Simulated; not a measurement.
## F_i (9-fold void) (+1) in a 72-atom cell of CsAlF4 (P-62m)

One charge state (+1) of a self-interstitial in CsAlF4 (P-62m), run in a cell of 72 host atoms with 1 F put in.

Main program and level: unnamed code; plane-wave PAW DFT, PBEsol; relaxation and single points of a defect supercell at fixed charge in a uniform background.

## Step 1: The starting structure

The cell holds 73 atoms: 12 Cs, 12 Al and 49 F. Cell: a = 9.436 Å, b = 9.436 Å, c = 14.886 Å, α = 90.0°, β = 90.0°, γ = 120.0°. It derives from CsAlF4 (space group P-62m). Nearest the centre at fractional (0.667, 0.333, 0.625): F73 at 0.00 Å, F50 at 2.76 Å, F68 at 2.76 Å, F45 at 2.76 Å, F63 at 2.76 Å, F49 at 2.76 Å, F67 at 2.76 Å, Cs39 at 2.80 Å. The cell carries charge +1.

Coordinates:

```xyz
73
Lattice="9.4361 0.0000 0.0000 -4.7181 8.1719 0.0000 0.0000 0.0000 14.8865" Properties=species:S:1:pos:R:3 pbc="T T T"
Cs   -2.6842    4.6491    1.8608
Cs    2.0339    3.5228    1.8608
Cs    5.3684    0.0000    1.8608
Al    2.0652    0.0000    0.0000
Al    3.6855    6.3834    0.0000
Al   -1.0326    1.7885    0.0000
F     1.9888    0.0000    1.8608
F    -0.9944    1.7223    1.8608
F     3.2569    1.2954    0.0000
F    -3.9817    6.8965    0.0000
F     7.9634    0.0000    0.0000
F    -0.5066    3.4682    0.0000
F     4.2114    4.7037    0.0000
F     6.6859    2.1728    0.0000
F     3.7237    6.4496    1.8608
F     1.9678    5.9991    0.0000
F    -1.4612    6.8765    0.0000
F     0.7364    1.2754    0.0000
Cs   -2.6842    4.6491    5.5824
Cs    2.0339    3.5228    5.5824
Cs    5.3684    0.0000    5.5824
Al    2.0652    0.0000    3.7216
Al    3.6855    6.3834    3.7216
Al   -1.0326    1.7885    3.7216
F     1.9888    0.0000    5.5824
F    -0.9944    1.7223    5.5824
F     3.2569    1.2954    3.7216
F    -3.9817    6.8965    3.7216
F     7.9634    0.0000    3.7216
F    -0.5066    3.4682    3.7216
F     4.2114    4.7037    3.7216
F     6.6859    2.1728    3.7216
F     3.7237    6.4496    5.5824
F     1.9678    5.9991    3.7216
F    -1.4612    6.8765    3.7216
F     0.7364    1.2754    3.7216
Cs   -2.6842    4.6491    9.3040
Cs    2.0339    3.5228    9.3040
Cs    5.3684    0.0000    9.3040
Al    2.0652    0.0000    7.4432
Al    3.6855    6.3834    7.4432
Al   -1.0326    1.7885    7.4432
F     1.9888    0.0000    9.3040
F    -0.9944    1.7223    9.3040
F     3.2569    1.2954    7.4432
F    -3.9817    6.8965    7.4432
F     7.9634    0.0000    7.4432
F    -0.5066    3.4682    7.4432
F     4.2114    4.7037    7.4432
F     6.6859    2.1728    7.4432
F     3.7237    6.4496    9.3040
F     1.9678    5.9991    7.4432
F    -1.4612    6.8765    7.4432
F     0.7364    1.2754    7.4432
Cs   -2.6842    4.6491   13.0257
Cs    2.0339    3.5228   13.0257
Cs    5.3684    0.0000   13.0257
Al    2.0652    0.0000   11.1649
Al    3.6855    6.3834   11.1649
Al   -1.0326    1.7885   11.1649
F     1.9888    0.0000   13.0257
F    -0.9944    1.7223   13.0257
F     3.2569    1.2954   11.1649
F    -3.9817    6.8965   11.1649
F     7.9634    0.0000   11.1649
F    -0.5066    3.4682   11.1649
F     4.2114    4.7037   11.1649
F     6.6859    2.1728   11.1649
F     3.7237    6.4496   13.0257
F     1.9678    5.9991   11.1649
F    -1.4612    6.8765   11.1649
F     0.7364    1.2754   11.1649
F     4.7181    2.7240    9.3040
```

Screening for the image-charge correction: ε∞ = (2.16, 2.16, 2.23), ε0 = (6.67, 6.67, 8.00), computed on the host (DFPT, PBEsol).

The cell's shortest repeat is 9.4 Å.

## Step 2: Relaxation, PBEsol

The atoms start from small random displacements, which break the site symmetry. Forces are taken at one point at (¼, ¼, ¼). The cell holds 1 electron fewer than the neutral one, with a uniform background that keeps it neutral on the whole.

A first try with fixed occupations did not converge (100 cycles in all, 81 s). This run has a Fermi–Dirac width of 0.01 eV.

qp1.relax_smeared/input.yaml reads:

```yaml
crystal:
  lattice:
    - [9.43611706, 3.0e-08, 0.0]
    - [-4.71805856, 8.17191707, 0.0]
    - [0.0, 0.0, 3.72161862]
  atoms:
    - { symbol: Cs, position: [0.0, 0.56891567, 0.5] }
    - { symbol: Cs, position: [0.43108433, 0.43108433, 0.5] }
    - { symbol: Cs, position: [0.56891567, 0.0, 0.5] }
    - { symbol: Al, position: [0.21885708, 0.0, 0.0] }
    - { symbol: Al, position: [0.78114292, 0.78114292, 0.0] }
    - { symbol: Al, position: [0.0, 0.21885708, 0.0] }
    - { symbol: F, position: [0.21076348, 0.0, 0.5] }
    - { symbol: F, position: [0.0, 0.21076348, 0.5] }
    - { symbol: F, position: [0.42440629, 0.15851452, 0.0] }
    - { symbol: F, position: [0.0, 0.84392516, 0.0] }
    - { symbol: F, position: [0.84392516, 0.0, 0.0] }
    - { symbol: F, position: [0.15851452, 0.42440629, 0.0] }
    - { symbol: F, position: [0.73410823, 0.57559371, 0.0] }
    - { symbol: F, position: [0.84148548, 0.26589177, 0.0] }
    - { symbol: F, position: [0.78923652, 0.78923652, 0.5] }
    - { symbol: F, position: [0.57559371, 0.73410823, 0.0] }
    - { symbol: F, position: [0.26589177, 0.84148548, 0.0] }
    - { symbol: F, position: [0.15607484, 0.15607484, 0.0] }
  supercell: [1, 1, 4]
  defects:
    - { interstitial: { symbol: F, position: [0.666667, 0.333333, 0.625] } }
total_charge: 1
basis:
  ecutwfc: 420
  xc_grid: 2
hamiltonian:
  xc: pbesol
kpoints:
  mp_grid: { grid: [1, 1, 1], shift: [0.25, 0.25, 0.25] }
scf:
  occupations: { method: fermi_dirac, width: 0.01 }
  max_iter: 100
output:
  forces: true
  charged_corrections: { epsilon: [2.16, 2.16, 2.23], static_epsilon: [6.67, 6.67, 8.0] }
relax:
  f_tol: 0.02
  max_steps: 80
  random_displacement: { seed: 213 }
checkpoint:
  write: "../qp1.relax_smeared.run"
  compress: false
  write_wavefunctions: true
  write_every: 100000
```

On the command line:

```
> dft run input.yaml --threads 4 --pin off --max-ram 6594MiB --backend cpu --events-out ev --progress --plain --runs-dir out
```

Numbers of over 12 decimals in the logs are rounded to 6 here.

What it wrote:

```text
[... repeated set-up lines and file paths are left out, and long positions are rounded to six places ...]
Engine: dft, aarch64-unknown-linux-gnu
Pseudopotentials: kind: paw
Pseudopotential: Cs, paw, valence charge 9, recommended cutoff 420 eV (normal), Cs.paw
Pseudopotential: Al, paw, valence charge 3, recommended cutoff 420 eV (normal), Al.paw
Pseudopotential: F, paw, valence charge 7, recommended cutoff 420 eV (normal), F.paw
Functional definition: PBEsol
  exchange = pbesol_x
  correlation = pbesol_c
Crystal: 73 atoms, lattice volume = 1147.913 Å³
Basis set: ecut = 420 eV, 22453 PW (Γ), exchange–correlation on 128×128×200 points (8 copies of the dense FFT grid, shifted against one another)
Bands: 316, of which v1, the nominal top of the filled ones, is band 243 counted from 1 (242 counted from 0)
Symmetry: 1 space group operations
k-points: 1
Non-local potential: Cs, projectors of the file, l = 0: 3, l = 1: 2, l = 2: 2, l = 3: 2
Non-local potential: Al, projectors of the file, l = 0: 2, l = 1: 2, l = 2: 1
Non-local potential: F, projectors of the file, l = 0: 2, l = 1: 2, l = 2: 1
PAW form: soft (Blöchl's): semilocal exchange-correlation on the pseudo side does not see the compensation charge
PAW frozen core: Cs, regenerated for the run's functional, and the local potential with it (the file was generated under x = pbe(κ = 0.804, μ = 0.219515), c = pbe(β = 0.066725))
PAW frozen core: Al, regenerated for the run's functional, and the local potential with it (the file was generated under x = pbe(κ = 0.804, μ = 0.219515), c = pbe(β = 0.066725))
PAW frozen core: F, regenerated for the run's functional, and the local potential with it (the file was generated under x = pbe(κ = 0.804, μ = 0.219515), c = pbe(β = 0.066725))
PAW one-centre angular grid: Cs, 194 points (default); XC on 64 Gauss nodes
PAW one-centre angular grid: Al, 110 points (default); XC on 64 Gauss nodes
PAW one-centre angular grid: F, 110 points (default); XC on 64 Gauss nodes
Initial density: superposition of atomic densities (neutral atoms scaled as one to the charged cell's electrons: chi_scale 0, normalization atom), corrected by the library's trained network
Initial wavefunctions: pseudopotential atomic-orbital guess
Functional: x = pbesol(κ = 0.804, μ = 0.123457), c = pbesol(β = 0.046)
SCF iter   1: F=—  HF=-112653.871324 eV  |F-HF|=—  |Δ(HF+E_count)|=         —  Δρ=4.72e-2  dr2=2.66e1  ethr=1.77e-3  ⟨swp⟩=7.0  Hψ=1439  notcnv=0  defer=34
preconditioner: auto → Resta (q_TF=auto, 2.364 Å⁻¹)  ε∞=3.0  [insulator: Δε(μ)=0.129 eV  Ē_g=17.061 eV  σ=0.010 eV  W_gap=1.00  n_scr=262 (ndim 8)  ℏωp=24.2 eV  f_vac=0.095  D(μ)=0.67/eV (n_scr^D=0)  ε∞_Penn≈3.0]
SCF iter   2: F=—  HF=-112657.323031 eV  |F-HF|=—  |Δ(HF+E_count)|=    3.45e0  Δρ=6.04e-2  dr2=4.12e1  ethr=1.77e-3  ⟨swp⟩=4.0  Hψ=812  notcnv=0  defer=63
SCF iter   3: F=—  HF=-112653.086022 eV  |F-HF|=—  |Δ(HF+E_count)|=    4.24e0  Δρ=4.42e-2  dr2=2.31e1  ethr=1.77e-3  ⟨swp⟩=2.0  Hψ=614  notcnv=0  defer=65
SCF iter   4: F=—  HF=-112651.586316 eV  |F-HF|=—  |Δ(HF+E_count)|=    1.50e0  Δρ=3.35e-2  dr2=1.59e1  ethr=1.77e-3  ⟨swp⟩=2.0  Hψ=591  notcnv=0  defer=65
SCF iter   5: F=—  HF=-112651.415594 eV  |F-HF|=—  |Δ(HF+E_count)|=   1.71e-1  Δρ=3.13e-2  dr2=1.36e1  ethr=1.77e-3  ⟨swp⟩=2.0  Hψ=252  notcnv=0  defer=65
SCF iter   6: F=—  HF=-112651.378311 eV  |F-HF|=—  |Δ(HF+E_count)|=   3.73e-2  Δρ=3.81e-2  dr2=1.72e1  ethr=1.77e-3  ⟨swp⟩=1.0  Hψ=251  notcnv=0  defer=65
SCF iter   7: F=—  HF=-112651.261011 eV  |F-HF|=—  |Δ(HF+E_count)|=   1.17e-1  Δρ=3.54e-2  dr2=1.65e1  ethr=1.77e-3  ⟨swp⟩=1.0  Hψ=251  notcnv=0  defer=65
SCF iter   8: F=—  HF=-112651.198868 eV  |F-HF|=—  |Δ(HF+E_count)|=   6.21e-2  Δρ=4.02e-2  dr2=2.10e1  ethr=1.77e-3  ⟨swp⟩=1.0  Hψ=251  notcnv=0  defer=65
SCF iter   9: F=—  HF=-112651.042543 eV  |F-HF|=—  |Δ(HF+E_count)|=   1.56e-1  Δρ=3.41e-2  dr2=1.46e1  ethr=1.77e-3  ⟨swp⟩=1.0  Hψ=251  notcnv=0  defer=65
SCF iter  10: F=—  HF=-112651.031678 eV  |F-HF|=—  |Δ(HF+E_count)|=   1.09e-2  Δρ=3.63e-2  dr2=1.61e1  ethr=1.77e-3  ⟨swp⟩=1.0  Hψ=364  notcnv=0  defer=65
SCF iter  11: F=—  HF=-112651.012772 eV  |F-HF|=—  |Δ(HF+E_count)|=   1.89e-2  Δρ=3.12e-2  dr2=1.29e1  ethr=1.77e-3  ⟨swp⟩=1.0  Hψ=251  notcnv=0  defer=65
SCF iter  12: F=—  HF=-112651.190543 eV  |F-HF|=—  |Δ(HF+E_count)|=   1.78e-1  Δρ=3.51e-2  dr2=1.35e1  ethr=1.77e-3  ⟨swp⟩=2.0  Hψ=454  notcnv=0  defer=65
SCF iter  13: F=—  HF=-112650.689890 eV  |F-HF|=—  |Δ(HF+E_count)|=   5.01e-1  Δρ=2.61e-2  dr2=5.63e0  ethr=1.77e-3  ⟨swp⟩=1.0  Hψ=364  notcnv=0  defer=65
SCF iter  14: F=—  HF=-112650.794925 eV  |F-HF|=—  |Δ(HF+E_count)|=   1.05e-1  Δρ=2.74e-2  dr2=8.82e0  ethr=1.16e-3  ⟨swp⟩=2.0  Hψ=464  notcnv=0  defer=65
SCF iter  15: F=—  HF=-112650.639537 eV  |F-HF|=—  |Δ(HF+E_count)|=   1.55e-1  Δρ=2.17e-2  dr2=4.55e0  ethr=1.16e-3  ⟨swp⟩=3.0  Hψ=368  notcnv=0  defer=63
SCF iter  16: F=—  HF=-112650.566737 eV  |F-HF|=—  |Δ(HF+E_count)|=   7.28e-2  Δρ=2.19e-2  dr2=4.24e0  ethr=9.36e-4  ⟨swp⟩=1.0  Hψ=253  notcnv=0  defer=63
SCF iter  17: F=—  HF=-112650.534510 eV  |F-HF|=—  |Δ(HF+E_count)|=   3.22e-2  Δρ=1.79e-2  dr2=2.85e0  ethr=8.73e-4  ⟨swp⟩=1.0  Hψ=253  notcnv=0  defer=63
SCF iter  18: F=—  HF=-112650.516343 eV  |F-HF|=—  |Δ(HF+E_count)|=   1.82e-2  Δρ=1.81e-2  dr2=3.49e0  ethr=5.87e-4  ⟨swp⟩=1.0  Hψ=253  notcnv=0  defer=63
SCF iter  19: F=—  HF=-112650.471380 eV  |F-HF|=—  |Δ(HF+E_count)|=   4.50e-2  Δρ=1.23e-2  dr2=1.50e0  ethr=5.87e-4  ⟨swp⟩=1.0  Hψ=253  notcnv=0  defer=63
SCF iter  20: F=—  HF=-112650.614235 eV  |F-HF|=—  |Δ(HF+E_count)|=   1.43e-1  Δρ=2.44e-2  dr2=1.27e1  ethr=3.09e-4  ⟨swp⟩=2.0  Hψ=367  notcnv=0  defer=63  recentre
SCF iter  21: F=—  HF=-112650.461791 eV  |F-HF|=—  |Δ(HF+E_count)|=   1.52e-1  Δρ=1.17e-2  dr2=1.66e0  ethr=3.09e-4  ⟨swp⟩=2.0  Hψ=262  notcnv=0  defer=63
SCF iter  22: F=—  HF=-112650.461055 eV  |F-HF|=—  |Δ(HF+E_count)|=   7.36e-4  Δρ=1.20e-2  dr2=1.72e0  ethr=3.09e-4  ⟨swp⟩=2.0  Hψ=262  notcnv=0  defer=63
SCF iter  23: F=—  HF=-112650.497356 eV  |F-HF|=—  |Δ(HF+E_count)|=   3.63e-2  Δρ=2.46e-2  dr2=4.37e0  ethr=3.09e-4  ⟨swp⟩=2.0  Hψ=262  notcnv=0  defer=63  recentre
SCF iter  24: F=—  HF=-112650.471921 eV  |F-HF|=—  |Δ(HF+E_count)|=   2.54e-2  Δρ=1.49e-2  dr2=1.34e0  ethr=3.09e-4  ⟨swp⟩=2.0  Hψ=262  notcnv=0  defer=63
SCF iter  25: F=—  HF=-112650.482556 eV  |F-HF|=—  |Δ(HF+E_count)|=   1.06e-2  Δρ=1.23e-2  dr2=2.81e0  ethr=2.77e-4  ⟨swp⟩=1.0  Hψ=253  notcnv=0  defer=63
SCF iter  26: F=—  HF=-112650.480999 eV  |F-HF|=—  |Δ(HF+E_count)|=   1.56e-3  Δρ=9.93e-3  dr2=8.29e-1  ethr=2.77e-4  ⟨swp⟩=2.0  Hψ=365  notcnv=0  defer=63
[...]
[... the SCF cycles and remarks between the steps are left out from here to the last step ...]
relax step   2: F+E_penalty+E_count = -112651.27398115 eV  Δ(F+E_penalty+E_count) = -8.823e-1 eV  max|allowed force component| = 1.648e0 eV/Å  Δτ_max = 0.1227 Å  (37 SCF iters, dr2 threshold 1.00e-4 eV, accepted)
relax step   3: F+E_penalty+E_count = -112652.04923645 eV  Δ(F+E_penalty+E_count) = -7.753e-1 eV  max|allowed force component| = 1.347e-1 eV/Å  Δτ_max = 0.1345 Å  (28 SCF iters, dr2 threshold 1.00e-4 eV, accepted)
relax step   4: F+E_penalty+E_count = -112652.06685547 eV  Δ(F+E_penalty+E_count) = -1.762e-2 eV  max|allowed force component| = 1.026e-1 eV/Å  Δτ_max = 0.1153 Å  (41 SCF iters, dr2 threshold 1.13e-6 eV, accepted)
relax step   5: F+E_penalty+E_count = -112652.07192931 eV  Δ(F+E_penalty+E_count) = -5.074e-3 eV  max|allowed force component| = 3.138e-2 eV/Å  Δτ_max = 0.0770 Å  (29 SCF iters, dr2 threshold 6.58e-7 eV, accepted)
relax step   6: F+E_penalty+E_count = -112652.07324462 eV  Δ(F+E_penalty+E_count) = -1.315e-3 eV  max|allowed force component| = 3.541e-2 eV/Å  Δτ_max = 0.0816 Å  (36 SCF iters, accepted)
relax step   7: F+E_penalty+E_count = -112652.07374432 eV  Δ(F+E_penalty+E_count) = -4.997e-4 eV  max|allowed force component| = 2.470e-2 eV/Å  Δτ_max = 0.0151 Å  (31 SCF iters, accepted)
SCF iter   1: F=—  HF=-112652.078999 eV  |F-HF|=—  |Δ(HF+E_count)|=         —  Δρ=1.55e-3  dr2=2.21e-2  ethr=1.49e-3  ⟨swp⟩=4.0  Hψ=635  notcnv=0  defer=3
[...]
SCF iter  15: F=—  HF=-112652.073974 eV  |F-HF|=—  |Δ(HF+E_count)|=   1.15e-6  Δρ=5.79e-5  dr2=2.34e-5  ethr=6.98e-9  ⟨swp⟩=1.0  Hψ=251  notcnv=0  defer=65
SCF iter  16: F=—  HF=-112652.073972 eV  |F-HF|=—  |Δ(HF+E_count)|=   1.97e-6  Δρ=2.16e-5  dr2=5.61e-6  ethr=4.81e-9  ⟨swp⟩=1.0  Hψ=251  notcnv=0  defer=65
SCF iter  17: F=—  HF=-112652.073972 eV  |F-HF|=—  |Δ(HF+E_count)|=   3.15e-7  Δρ=1.79e-5  dr2=4.14e-6  ethr=1.16e-9  ⟨swp⟩=1.0  Hψ=251  notcnv=0  defer=65
SCF iter  18: F=—  HF=-112652.073973 eV  |F-HF|=—  |Δ(HF+E_count)|=   4.97e-7  Δρ=2.79e-5  dr2=4.22e-6  ethr=8.52e-10  ⟨swp⟩=2.0  Hψ=315  notcnv=0  defer=65
SCF iter  19: F=—  HF=-112652.073973 eV  |F-HF|=—  |Δ(HF+E_count)|=   1.63e-7  Δρ=1.79e-5  dr2=2.63e-6  ethr=8.52e-10  ⟨swp⟩=1.0  Hψ=251  notcnv=0  defer=65
SCF iter  20: F=—  HF=-112652.073973 eV  |F-HF|=—  |Δ(HF+E_count)|=   4.91e-8  Δρ=1.23e-5  dr2=1.63e-6  ethr=5.42e-10  ⟨swp⟩=1.0  Hψ=251  notcnv=0  defer=65
SCF iter  21: F=—  HF=-112652.073973 eV  |F-HF|=—  |Δ(HF+E_count)|=   6.96e-8  Δρ=1.00e-5  dr2=1.35e-6  ethr=3.34e-10  ⟨swp⟩=1.0  Hψ=251  notcnv=0  defer=65
SCF iter  22: F=—  HF=-112652.073973 eV  |F-HF|=—  |Δ(HF+E_count)|=   8.77e-8  Δρ=6.55e-6  dr2=5.77e-7  ethr=2.78e-10  ⟨swp⟩=1.0  Hψ=251  notcnv=0  defer=65
SCF iter  23: F=—  HF=-112652.073973 eV  |F-HF|=—  |Δ(HF+E_count)|=   2.37e-9  Δρ=5.64e-6  dr2=3.28e-7  ethr=1.19e-10  ⟨swp⟩=1.0  Hψ=251  notcnv=0  defer=65
SCF iter  24: F=—  HF=-112652.073973 eV  |F-HF|=—  |Δ(HF+E_count)|=   9.92e-9  Δρ=7.29e-6  dr2=4.23e-7  ethr=6.75e-11  ⟨swp⟩=2.0  Hψ=252  notcnv=0  defer=65
SCF iter  25: F=—  HF=-112652.073973 eV  |F-HF|=—  |Δ(HF+E_count)|=   6.93e-9  Δρ=4.22e-6  dr2=1.99e-7  ethr=6.75e-11  ⟨swp⟩=1.0  Hψ=251  notcnv=0  defer=65
SCF iter  26: F=—  HF=-112652.073973 eV  |F-HF|=—  |Δ(HF+E_count)|=   6.88e-9  Δρ=5.31e-6  dr2=1.61e-7  ethr=4.10e-11  ⟨swp⟩=1.0  Hψ=251  notcnv=0  defer=65
SCF iter  27: F=-112652.073972 eV  HF=-112652.073973 eV  |F-HF|=3.52e-8  |Δ(HF+E_count)|=   7.17e-9  Δρ=1.72e-6  dr2=4.04e-8  ethr=2.06e-11  ⟨swp⟩=2.0  Hψ=766  notcnv=0
SCF 8 converged in 27 iterations: F = -112652.073972 eV  dr2 = 4.04e-8
relax step   8: F+E_penalty+E_count = -112652.07397247 eV  Δ(F+E_penalty+E_count) = -2.281e-4 eV  max|allowed force component| = 6.676e-3 eV/Å  Δτ_max = 0.0190 Å  (27 SCF iters, accepted)
NSCF: frozen V_eff on 1 k-points
the band table was solved once a step of the walk had ended and its energy, with any forces and stress, was formed, with the checks that follow a solve (1284 applications of the Hamiltonian). They found nothing against the state; [...]
SCF converged after 27 iterations
Free energy (F): -112652.073972 eV
Harris-Foulkes:  -112652.073973 eV  (|F-HF|=3.52e-8)
Internal energy: -112652.045175 eV  (E = F + TS)
E sigma→0 (E₀):  -112652.059574 eV
Entropy (-TS):   -0.028797 eV (-0.394 meV/atom)
Fermi energy:    1.638113 eV
--- Per-component energies (eV) ---
  E_band       = -2395.219155
  E_kinetic    = 12172.664820
  E_local      = -39063.326569  (includes V_loc(G=0)·N_el)
  E_nonlocal   = 4098.839871
  E_hartree    = 15397.730122
  E_xc         = -6418.401158
  E_vxc        = -6860.310924  (∫ρ·V_xc dr)
  E_paw        = -74755.872258  (= ΣΔE_a)
  E_vpaw       = -3538.645407  (= ΣTr[D̂ρ^β])
  E_aug_tail   = 0.101149  (compensation charges beyond the density's cutoff)
  E_ewald      = -24087.820430
  E_core_change = 4.039278  (= ΣΔE_core)
  E_smearing   = -0.028797  (= −TS)
  E_closure    = 0.000000  (closes the sum)
  E_deformation_potential = 12.962463  (in the stress; not in F)
  Σ components = -112652.073972   (vs F -112652.073972, Δ=0.00e0)
--- Forces (eV/Å), atoms counted from 1 ---
  atom   1  Cs     0.00043555     0.00051186     0.00040626
  atom   2  Cs    -0.00056358    -0.00098361     0.00026794
  [... 34 atoms left out ...]
  atom  37  Cs     0.00545689     0.00571441    -0.00048794
  atom  38  Cs     0.00142889     0.00007141    -0.00050616
  atom  39  Cs    -0.00089379     0.00203994    -0.00020416
  [... 5 atoms left out ...]
  atom  45  F      0.00009048     0.00201030    -0.00093086
  [... 3 atoms left out ...]
  atom  49  F     -0.00630398    -0.00352940    -0.00085505
  atom  50  F      0.00182220    -0.00250515     0.00052550
  [... 12 atoms left out ...]
  atom  63  F      0.00053574     0.00233210     0.00068782
  [... 3 atoms left out ...]
  atom  67  F     -0.00572683    -0.00399741    -0.00012170
  atom  68  F      0.00178380    -0.00333131     0.00028510
  [... 4 atoms left out ...]
  atom  73  F     -0.00328148    -0.00667687     0.00043436
  max |Σ_I F_I| component: 1.28e-4 eV/Å
--- Charged-cell corrections in eV (Makov–Payne, q = +1.000 e, ε = [6.670, 6.670, 8.000]) ---
  F (periodic)     = -112652.073972  (uncorrected; the corrections below are reported, never added to it)
  E_corr1          = +0.258125  (monopole, q²α_M/2ε̄L, of the cell on which ε is isotropic)
  F Makov-Payne    = -112651.815847  (F + E_corr1; no measured alignment; for a localised charge, not one spread in a band: unchecked)
  no potential alignment in this run, which stands beside a crystal: run the host's input off dft write-host-input, and read the two finished runs by dft place-levels (neither reads a slab, a wire or a sheet, whose cell leaves a vacuum)
--- Band table (eV) ---
  k-point 0: bands = ["-20.0235", "-19.9375", "-19.8317", "-19.7215", [... 308 left out ...] "14.2108", "14.2418", "14.2671", "14.3012"]
--- Relaxed structure (8 steps of the walk, 8 accepted, 0 SCFs on fresh bases) ---
  F+E_penalty+E_count = -112652.07397247 eV   max|allowed force component| = 6.676e-3 eV/Å
  atoms:
    - { symbol: Cs, position: [-0.001021, 0.568708, 0.124875] }
    - { symbol: Cs, position: [0.432065, 0.432552, 0.124873] }
    [... 34 atoms left out ...]
    - { symbol: Cs, position: [-0.008258, 0.563238, 0.624828] }
    - { symbol: Cs, position: [0.441932, 0.424261, 0.624928] }
    - { symbol: Cs, position: [0.555598, -0.022947, 0.624754] }
    [... 5 atoms left out ...]
    - { symbol: F, position: [0.422495, 0.156522, 0.493737] }
    [... 3 atoms left out ...]
    - { symbol: F, position: [0.732533, 0.577900, 0.495622] }
    - { symbol: F, position: [0.846548, 0.271252, 0.494228] }
    [... 12 atoms left out ...]
    - { symbol: F, position: [0.422238, 0.157745, 0.756030] }
    [... 3 atoms left out ...]
    - { symbol: F, position: [0.733337, 0.578097, 0.754112] }
    - { symbol: F, position: [0.845926, 0.270804, 0.755255] }
    [... 4 atoms left out ...]
    - { symbol: F, position: [0.663699, 0.308991, 0.624877] }
```

The job ended after 5.4 min (4 threads of Arm Neoverse V2, shared host; peak memory 2.2 GiB; 21 min of CPU time).

Relaxation path:

```tsv
step	energy less that of the first step (eV)	largest force component (eV/Å)
1	0.0000	2.3382
2	-0.8823	1.6475
3	-1.6576	0.1347
4	-1.6752	0.1026
5	-1.6803	0.0314
6	-1.6816	0.0354
7	-1.6821	0.0247
8	-1.6823	0.0067
```

The atoms that moved most (Å, from the sites as typed, ahead of the random displacement, the mean shift of all atoms taken out):

```tsv
atom	dx	dy	dz	length
F73	0.090	-0.201	0.001	0.220
Cs39	-0.015	-0.190	-0.001	0.190
Cs38	0.137	-0.058	0.001	0.149
F50	0.025	0.042	-0.083	0.097
F63	-0.014	-0.008	0.092	0.094
F45	-0.006	-0.018	-0.091	0.093
F68	0.022	0.038	0.081	0.092
F43	0.074	0.023	0.000	0.077
```

The largest force component ends at 0.0067 eV/Å, within the tolerance of 0.02 eV/Å. The energy fell by 1.68 eV, counted from the randomly displaced start.

Neighbours of F73 at the end:

```tsv
atom	distance (Å)
F68	2.734
F50	2.739
Cs39	2.767
F45	2.790
F63	2.791
Cs38	2.800
Cs37	2.813
F67	2.985
F49	2.986
```

(Part 1 of 2 ends here.)

[Logs are printed without paths, hosts, clocks, repeated set-up lines and the standing remarks that a program may print on its own settings, such as how far it seeks lower states.]

[Hosts, paths, dates, database ids (printed as entryN), source tags and the programs' standing remarks are cut or masked in the printed files.]

[A defect's name tells the site on which it was built; relaxed atoms can leave that site.]

[For some hosts the program warned that the k-mesh of the response run may be too coarse for force constants and the static dielectric constant; such warnings are not shown here.]
